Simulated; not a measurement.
# Charge state 0 of C_i (6-fold void) in C (Fd-3m)

How does the lattice of C (Fd-3m) respond to C_i (6-fold void) at charge 0, and which states lie at the filling edge? The model is a cell of 54 host atoms with 1 C put in.

Program: an electronic-structure code. Level of theory: plane-wave PAW DFT, PBEsol; relaxation and single points of a defect supercell. Results are calculated unless marked as measured.

## 1. Set-up

The cell holds 55 atoms: 55 C. Cell: a = 7.539 Å, b = 7.539 Å, c = 7.539 Å, α = 60.0°, β = 60.0°, γ = 60.0°. It derives from C (space group Fd-3m). Nearest the centre at fractional (0.708, 0.208, 0.208): C55 at 0.00 Å, C38 at 1.47 Å, C39 at 1.47 Å, C43 at 1.47 Å, C44 at 1.47 Å, C40 at 1.47 Å, C45 at 1.47 Å, C26 at 2.31 Å.

As a file:

```xyz
55
Lattice="0.0000 5.3306 5.3306 5.3306 0.0000 5.3306 5.3306 5.3306 0.0000" Properties=species:S:1:pos:R:3 pbc="T T T"
C     0.0000    0.0000    0.0000
C     0.8884    0.8884    0.8884
C     1.7769    1.7769    0.0000
C     2.6653    2.6653    0.8884
C     3.5538    3.5538    0.0000
C     4.4422    4.4422    0.8884
C     1.7769    0.0000    1.7769
C     2.6653    0.8884    2.6653
C     3.5538    1.7769    1.7769
C     4.4422    2.6653    2.6653
C     5.3306    3.5538    1.7769
C     6.2191    4.4422    2.6653
C     3.5538    0.0000    3.5538
C     4.4422    0.8884    4.4422
C     5.3306    1.7769    3.5538
C     6.2191    2.6653    4.4422
C     7.1075    3.5538    3.5538
C     7.9960    4.4422    4.4422
C     0.0000    1.7769    1.7769
C     0.8884    2.6653    2.6653
C     1.7769    3.5538    1.7769
C     2.6653    4.4422    2.6653
C     3.5538    5.3306    1.7769
C     4.4422    6.2191    2.6653
C     1.7769    1.7769    3.5538
C     2.6653    2.6653    4.4422
C     3.5538    3.5538    3.5538
C     4.4422    4.4422    4.4422
C     5.3306    5.3306    3.5538
C     6.2191    6.2191    4.4422
C     3.5538    1.7769    5.3306
C     4.4422    2.6653    6.2191
C     5.3306    3.5538    5.3306
C     6.2191    4.4422    6.2191
C     7.1075    5.3306    5.3306
C     7.9960    6.2191    6.2191
C     0.0000    3.5538    3.5538
C     0.8884    4.4422    4.4422
C     1.7769    5.3306    3.5538
C     2.6653    6.2191    4.4422
C     3.5538    7.1075    3.5538
C     4.4422    7.9960    4.4422
C     1.7769    3.5538    5.3306
C     2.6653    4.4422    6.2191
C     3.5538    5.3306    5.3306
C     4.4422    6.2191    6.2191
C     5.3306    7.1075    5.3306
C     6.2191    7.9960    6.2191
C     3.5538    3.5538    7.1075
C     4.4422    4.4422    7.9960
C     5.3306    5.3306    7.1075
C     6.2191    6.2191    7.9960
C     7.1075    7.1075    7.1075
C     7.9960    7.9960    7.9960
C     2.2211    4.8864    4.8864
```

Known beforehand: the electronic dielectric constant, 5.87, and the static one, 5.87, from a response run on this crystal (DFPT, PBEsol) at that run's own cell.

The cell's shortest repeat is 7.5 Å.

The total moment is held at 2 μB.

## 2. Relaxing the atoms, PBEsol

Each atom starts 0.05 Å or so off its site in a random direction: a symmetric start keeps its symmetry, and would miss off-centre moves and Jahn–Teller distortions. Forces are taken on a 2×2×2 shifted mesh. The moment is locked at 2 μB to get this spin state; other moments, where tried, are runs of their own.

Input file q0_M2.relax/input.yaml:

```yaml
crystal:
  lattice:
    - [0.0, 1.77688093, 1.77688093]
    - [1.77688093, 0.0, 1.77688093]
    - [1.77688093, 1.77688093, 0.0]
  atoms:
    - { symbol: C, position: [0.0, 0.0, 0.0] }
    - { symbol: C, position: [0.25, 0.25, 0.25] }
  supercell: [3, 3, 3]
  defects:
    - { interstitial: { symbol: C, position: [0.708333, 0.208333, 0.208333] } }
basis:
  ecutwfc: 420
  xc_grid: 2
hamiltonian:
  xc: pbesol
  pseudopotentials: { kind: paw, paw: { folder: soft_1 }, xc_functional: pbe }
kpoints:
  mp_grid: { grid: [2, 2, 2], shift: [0.5, 0.5, 0.5] }
magnetization:
  spin_polarized: true
  initial_magnetization: 2
  spin_locking: { lock_magnetization: hard }
scf:
  occupations: { method: fixed }
  max_iter: 60
output:
  forces: true
  charged_corrections: { epsilon: 5.87, static_epsilon: 5.87 }
relax:
  f_tol: 0.02
  max_steps: 80
  random_displacement: { amplitude: 0.05, seed: 5690 }
checkpoint:
  write: "../q0_M2.relax.run"
  compress: false
  write_wavefunctions: true
  write_every: 100000
```

The run is started by

```bash
$ dft run input.yaml --threads 4 --pin off --max-ram 15073MiB --backend cpu --events-out ev --progress --plain --runs-dir out
```

Numbers of over 12 decimals in the logs are rounded to 6 here.

The log of the run:

```text
[... repeated set-up lines and file paths are left out, and long positions are rounded to six places ...]
Engine: dft, x86_64-unknown-linux-gnu
Pseudopotentials: kind: paw
Pseudopotential: C, paw, valence charge 4, recommended cutoff 420 eV (normal), soft_1/C.paw
Functional definition: PBEsol
  exchange = pbesol_x
  correlation = pbesol_c
Crystal: 55 atoms, lattice volume = 302.948 Å³
Basis set: ecut = 420 eV, 5961 PW (Γ), exchange–correlation on 108×108×108 points (8 copies of the dense FFT grid, shifted against one another)
Bands: 166, of which v1, the nominal top of the filled ones, is band 110 counted from 1 (109 counted from 0)
Symmetry: 1 space group operations
k-points: 4 of 8 (time reversal used)
Non-local potential: C, projectors of the file, l = 0: 2, l = 1: 2, l = 2: 1
PAW form: soft (Blöchl's): semilocal exchange-correlation on the pseudo side does not see the compensation charge
PAW frozen core: C, regenerated for the run's functional, and the local potential with it (the file was generated under x = pbe(κ = 0.804, μ = 0.219515), c = pbe(β = 0.066725))
PAW one-centre angular grid: C, 110 points (default); XC on 64 Gauss nodes
Initial density: superposition of atomic densities (chi_scale 0.1, normalization cell)
Starting moments: Σ|m| = 2 μB on 55 of 55 sites
Initial wavefunctions: pseudopotential atomic-orbital guess
Functional: x = pbesol(κ = 0.804, μ = 0.123457), c = pbesol(β = 0.046)
SCF iter   1: F=—  HF=-13558.717875 eV  |F-HF|=—  |Δ(HF+E_count)|=         —  Δρ=7.07e-2 (↑7.07e-2 ↓6.96e-2)  dr2=4.25e1  dr2_m=2.14e-1  M=2.000 μB ∫|m|=2.000 μB  β_m=0.30  ethr=3.10e-3  ⟨swp⟩=4.2  Hψ=4590  notcnv=0  defer=408
preconditioner: auto → Resta (q_TF=auto, 2.587 Å⁻¹)  ε∞=4.4  [insulator: Δε(μ)=0.237 eV  Ē_g=17.235 eV  n_scr=88 (ndim 8)  ℏωp=31.6 eV  f_vac=0.000  ε∞_Penn≈4.4]
spin=Collinear: Resta preconditioning applied to the charge; magnetization (m = ρ↑ − ρ↓) channel mixes plain (no charge-response kernel on spin).
SCF iter   2: F=—  HF=-13551.168659 eV  |F-HF|=—  |Δ(HF+E_count)|=    7.55e0  Δρ=5.07e-2 (↑5.07e-2 ↓5.05e-2)  dr2=2.21e1  dr2_m=1.00e-1  M=2.000 μB ∫|m|=2.000 μB  β_m=0.65  ethr=3.10e-3  ⟨swp⟩=3.5  Hψ=2300  notcnv=0  defer=421
SCF iter   3: F=—  HF=-13542.739104 eV  |F-HF|=—  |Δ(HF+E_count)|=    8.43e0  Δρ=3.99e-3 (↑3.96e-3 ↓3.99e-3)  dr2=1.07e-1  dr2_m=3.07e-4  M=2.000 μB ∫|m|=2.009 μB  β_m=0.70  ethr=3.10e-3  ⟨swp⟩=3.0  Hψ=1866  notcnv=0  defer=427
SCF iter   4: F=—  HF=-13542.779224 eV  |F-HF|=—  |Δ(HF+E_count)|=   4.01e-2  Δρ=1.59e-3 (↑1.59e-3 ↓1.57e-3)  dr2=1.30e-2  dr2_m=6.71e-5  M=2.000 μB ∫|m|=2.012 μB  β_m=0.85  ethr=4.85e-5  ⟨swp⟩=3.2  Hψ=2186  notcnv=0  defer=432
SCF iter   5: F=—  HF=-13542.790935 eV  |F-HF|=—  |Δ(HF+E_count)|=   1.17e-2  Δρ=2.11e-4 (↑2.05e-4 ↓2.11e-4)  dr2=4.95e-4  dr2_m=1.16e-6  M=2.000 μB ∫|m|=2.014 μB  β_m=0.81  ethr=5.93e-6  ⟨swp⟩=3.0  Hψ=1936  notcnv=0  defer=432
SCF iter   6: F=—  HF=-13542.790816 eV  |F-HF|=—  |Δ(HF+E_count)|=   1.19e-4  Δρ=5.11e-5 (↑5.11e-5 ↓5.03e-5)  dr2=1.70e-5  dr2_m=1.81e-7  M=2.000 μB ∫|m|=2.014 μB  β_m=0.85  ethr=2.25e-7  ⟨swp⟩=2.0  Hψ=1781  notcnv=0  defer=426
SCF iter   7: F=-13542.790827 eV  HF=-13542.790827 eV  |F-HF|=4.75e-7  |Δ(HF+E_count)|=   1.12e-5  Δρ=1.37e-5 (↑1.37e-5 ↓1.27e-5)  dr2=1.57e-6  dr2_m=2.13e-8  M=2.000 μB ∫|m|=2.014 μB  ethr=4.55e-9  ⟨swp⟩=4.0  Hψ=3206  notcnv=0
SCF 1 converged in 7 iterations: F = -13542.790827 eV  dr2 = 1.57e-6
  greatest PAW one-centre occupation: 0.764 electrons in one spin orbital (limit 2), on the C atom at site 54 (counted from 0), in its partial waves of l = 0
relax step   1: F+E_penalty+E_count = -13542.79082689 eV  Δ(F+E_penalty+E_count) = +0.000e0 eV  max|allowed force component| = 6.769e0 eV/Å  Δτ_max = 0.0000 Å  (7 SCF iters, dr2 threshold 1.00e-5 eV, accepted)
[... the SCF cycles and remarks between the steps are left out from here to the last step ...]
relax step   2: F+E_penalty+E_count = -13546.59432755 eV  Δ(F+E_penalty+E_count) = -3.804e0 eV  max|allowed force component| = 4.001e0 eV/Å  Δτ_max = 0.0703 Å  (6 SCF iters, dr2 threshold 1.00e-4 eV, accepted)
relax step   3: F+E_penalty+E_count = -13549.14853667 eV  Δ(F+E_penalty+E_count) = -2.554e0 eV  max|allowed force component| = 4.671e0 eV/Å  Δτ_max = 0.2000 Å  (7 SCF iters, dr2 threshold 1.00e-4 eV, accepted)
relax step   4: F+E_penalty+E_count = -13550.29573290 eV  Δ(F+E_penalty+E_count) = -1.147e0 eV  max|allowed force component| = 4.612e0 eV/Å  Δτ_max = 0.2000 Å  (6 SCF iters, dr2 threshold 1.00e-4 eV, accepted)
relax step   5: F+E_penalty+E_count = -13551.65129521 eV  Δ(F+E_penalty+E_count) = -1.356e0 eV  max|allowed force component| = 3.107e0 eV/Å  Δτ_max = 0.1937 Å  (6 SCF iters, dr2 threshold 1.00e-4 eV, accepted)
relax step   6: F+E_penalty+E_count = -13552.93513635 eV  Δ(F+E_penalty+E_count) = -1.284e0 eV  max|allowed force component| = 2.076e0 eV/Å  Δτ_max = 0.2000 Å  (6 SCF iters, dr2 threshold 1.00e-4 eV, accepted)
relax step   7: F+E_penalty+E_count = -13554.03297862 eV  Δ(F+E_penalty+E_count) = -1.098e0 eV  max|allowed force component| = 2.234e0 eV/Å  Δτ_max = 0.2000 Å  (6 SCF iters, dr2 threshold 1.00e-4 eV, accepted)
relax step   8: F+E_penalty+E_count = -13554.50841723 eV  Δ(F+E_penalty+E_count) = -4.754e-1 eV  max|allowed force component| = 4.526e-1 eV/Å  Δτ_max = 0.1930 Å  (6 SCF iters, dr2 threshold 1.00e-4 eV, accepted)
relax step   9: F+E_penalty+E_count = -13554.53056389 eV  Δ(F+E_penalty+E_count) = -2.215e-2 eV  max|allowed force component| = 2.995e-1 eV/Å  Δτ_max = 0.0148 Å  (5 SCF iters, dr2 threshold 1.28e-5 eV, accepted)
relax step  10: F+E_penalty+E_count = -13554.53271913 eV  Δ(F+E_penalty+E_count) = -2.155e-3 eV  max|allowed force component| = 4.014e-2 eV/Å  Δτ_max = 0.0119 Å  (5 SCF iters, dr2 threshold 5.61e-6 eV, accepted)
SCF iter   1: F=—  HF=-13554.533070 eV  |F-HF|=—  |Δ(HF+E_count)|=         —  Δρ=1.78e-4 (↑1.78e-4 ↓1.34e-4)  dr2=1.27e-4  dr2_m=2.46e-5  M=2.000 μB ∫|m|=2.039 μB  β_m=0.30  ethr=8.26e-7  ⟨swp⟩=5.0  Hψ=2641  notcnv=0  defer=432
SCF iter   2: F=—  HF=-13554.533064 eV  |F-HF|=—  |Δ(HF+E_count)|=   6.03e-6  Δρ=1.25e-4 (↑1.25e-4 ↓9.32e-5)  dr2=5.73e-5  dr2_m=1.28e-5  M=2.000 μB ∫|m|=2.039 μB  β_m=0.63  ethr=5.78e-8  ⟨swp⟩=1.5  Hψ=1396  notcnv=0  defer=423
SCF iter   3: F=—  HF=-13554.532882 eV  |F-HF|=—  |Δ(HF+E_count)|=   1.82e-4  Δρ=1.09e-5 (↑1.09e-5 ↓9.61e-6)  dr2=3.44e-7  dr2_m=1.42e-7  M=2.000 μB ∫|m|=2.039 μB  β_m=0.68  ethr=2.60e-8  ⟨swp⟩=2.4  Hψ=1802  notcnv=0  defer=403
iter 4 did not close the SCF: its close was put off for a magnetic moment that had not settled (scf_convergence_deferred on its scf_iter line)
SCF iter   4: F=-13554.532882 eV  HF=-13554.532882 eV  |F-HF|=1.13e-8  |Δ(HF+E_count)|=   1.80e-7  Δρ=3.34e-6 (↑3.02e-6 ↓3.34e-6)  dr2=3.64e-8  dr2_m=1.23e-8  M=2.000 μB ∫|m|=2.039 μB  β_m=0.79  ethr=4.55e-11  ⟨swp⟩=4.5  Hψ=3300  notcnv=0
SCF iter   5: F=-13554.532882 eV  HF=-13554.532882 eV  |F-HF|=1.80e-10  |Δ(HF+E_count)|=   1.96e-8  Δρ=6.28e-7 (↑4.90e-7 ↓6.28e-7)  dr2=1.57e-9  dr2_m=3.66e-10  M=2.000 μB ∫|m|=2.039 μB  ethr=1.65e-11  ⟨swp⟩=1.0  Hψ=3159  notcnv=0
SCF 11 converged in 5 iterations: F = -13554.532882 eV  dr2 = 1.57e-9
relax step  11: F+E_penalty+E_count = -13554.53288186 eV  Δ(F+E_penalty+E_count) = -1.627e-4 eV  max|allowed force component| = 1.269e-2 eV/Å  Δτ_max = 0.0021 Å  (5 SCF iters, accepted)
NSCF: frozen V_eff on 4 k-points
the band table was solved once a step of the walk had ended and its energy, with any forces and stress, was formed, with the checks that follow a solve (7073 applications of the Hamiltonian). They found nothing against the state; [...]
SCF converged after 5 iterations
Magnetization: 2.0000 μB (111.0000 up, 109.0000 down)
Absolute magnetization: 2.0398 μB (∫|ρ↑−ρ↓|, with the PAW one-centre terms)
Spin contamination: 0.0038 ħ² per cell (⟨S²⟩ above its minimum at these occupations)
Per-site moments (μB) at R_I (Å): [(0.019602, 0.609469), (0.00317099, 0.628748), (0.00138561, 0.632858), [... 52 left out ...]
Free energy (F): -13554.532882 eV
Harris-Foulkes:  -13554.532882 eV  (|F-HF|=1.80e-10)
Internal energy: -13554.532882 eV  (E = F + TS)
E sigma→0 (E₀):  -13554.532882 eV
Fermi energy:    15.778786 (↑ 15.778786, ↓ 13.454690) eV
--- Per-component energies (eV) ---
  E_band       = 1027.930751
  E_kinetic    = 5000.305528
  E_local      = -3033.594394  (includes V_loc(G=0)·N_el)
  E_nonlocal   = 1275.668620
  E_hartree    = 735.038152
  E_xc         = -2622.127395
  E_vxc        = -3249.162982  (∫ρ·V_xc dr)
  E_paw        = -5289.228898  (= ΣΔE_a)
  E_vpaw       = -435.363532  (= ΣTr[D̂ρ^β])
  E_aug_tail   = 0.001094  (compensation charges beyond the density's cutoff)
  E_ewald      = -9621.756116
  E_core_change = 1.160527  (= ΣΔE_core)
  E_smearing   = -0.000000  (= −TS)
  E_closure    = 0.000000  (closes the sum)
  Σ components = -13554.532882   (vs F -13554.532882, Δ=0.00e0)
--- Forces (eV/Å), atoms counted from 1 ---
  atom   1  C      0.00099106     0.00006269     0.00091470
  atom   2  C      0.00227170    -0.00040547    -0.00064187
  [... 19 atoms left out ...]
  atom  22  C      0.00100998     0.00164820    -0.00050939
  [... 3 atoms left out ...]
  atom  26  C      0.00714655     0.00371349    -0.00362578
  [... 11 atoms left out ...]
  atom  38  C     -0.00729051    -0.00159974    -0.00403802
  atom  39  C      0.00336557     0.00062032    -0.00143820
  atom  40  C      0.00038811    -0.00064273     0.00241216
  [... 2 atoms left out ...]
  atom  43  C      0.01166599    -0.01269308     0.00524172
  atom  44  C      0.00310735     0.00105057     0.00277202
  atom  45  C      0.00219643     0.00052483    -0.00246389
  [... 9 atoms left out ...]
  atom  55  C     -0.00384995     0.00888076     0.00388896
  max |Σ_I F_I| component: 1.33e-5 eV/Å
--- Band table (eV; the first three rows and the last of 8) ---
  k-point 0 ↑: bands = ["-8.0084", "-6.5067", "-5.6328", "-5.4705", [... 158 left out ...] "24.9560", "24.9981", "25.1025", "25.3272"]
  k-point 1 ↑: bands = ["-7.5320", "-6.9800", "-6.4575", "-5.9383", [... 158 left out ...] "24.0853", "24.1669", "24.2369", "24.3108"]
  [... further k-points left out ...]
--- Relaxed structure (11 steps of the walk, 11 accepted, 0 SCFs on fresh bases) ---
  F+E_penalty+E_count = -13554.53288186 eV   max|allowed force component| = 1.269e-2 eV/Å
  atoms:
    - { symbol: C, position: [0.010385, -0.013141, 0.007206] }
    - { symbol: C, position: [0.091637, 0.075416, 0.089322] }
    [... 19 atoms left out ...]
    - { symbol: C, position: [0.420257, 0.081737, 0.416325] }
    [... 3 atoms left out ...]
    - { symbol: C, position: [0.390159, 0.432471, 0.076692] }
    [... 11 atoms left out ...]
    - { symbol: C, position: [0.769845, 0.052746, 0.105434] }
    - { symbol: C, position: [0.671652, -0.013166, 0.345963] }
    - { symbol: C, position: [0.753761, 0.075407, 0.427211] }
    [... 2 atoms left out ...]
    - { symbol: C, position: [0.607465, 0.390227, -0.056986] }
    - { symbol: C, position: [0.769720, 0.403948, 0.105298] }
    - { symbol: C, position: [0.671640, 0.327267, 0.345918] }
    [... 9 atoms left out ...]
    - { symbol: C, position: [0.727886, 0.270093, 0.063697] }
```

It took 77 s on 4 threads of Intel Xeon Platinum 8375C at 2.90GHz (Ice Lake), shared host; peak memory 1.6 GiB.

Relaxation path:

```tsv
step	energy less that of the first step (eV)	largest force component (eV/Å)
1	0.0000	6.7694
2	-3.8035	4.0012
3	-6.3577	4.6708
4	-7.5049	4.6117
5	-8.8605	3.1075
6	-10.1443	2.0758
7	-11.2422	2.2340
8	-11.7176	0.4526
9	-11.7397	0.2995
10	-11.7419	0.0401
11	-11.7421	0.0127
```

The atoms that moved most (Å, from the sites as typed, ahead of the random displacement, the mean shift of all atoms taken out):

```tsv
atom	dx	dy	dz	length
C55	-0.435	-0.666	0.436	0.907
C43	0.006	-0.618	-0.010	0.618
C38	-0.039	0.225	-0.055	0.235
C44	0.056	0.223	0.039	0.233
C26	0.055	-0.176	-0.055	0.192
C48	-0.039	-0.175	0.039	0.184
C39	0.003	0.095	-0.041	0.104
C45	0.041	0.095	-0.004	0.103
```

The largest force component ends at 0.0127 eV/Å, within the tolerance of 0.02 eV/Å. The energy fell by 11.74 eV, counted from the randomly displaced start.

Neighbours of C55 at the end:

```tsv
atom	distance (Å)
C43	1.285
C38	1.396
C44	1.396
C45	2.174
C39	2.174
C7	2.174
C1	2.175
C26	2.178
C48	2.179
```

Among the bonds that opened: C43–C44 1.54 to 2.18 Å; C43–C38 1.54 to 2.18 Å.

[end of part 1 of 2]

[Logs are printed without paths, hosts, clocks, repeated set-up lines and the standing remarks that a program may print on its own settings, such as how far it seeks lower states.]

[Hosts, paths, dates, database ids (printed as entryN), source tags and the programs' standing remarks are cut or masked in the printed files.]

[A defect's name tells the site on which it was built; relaxed atoms can leave that site.]

[For some hosts the program warned that the k-mesh of the response run may be too coarse for force constants and the static dielectric constant; such warnings are not shown here.]
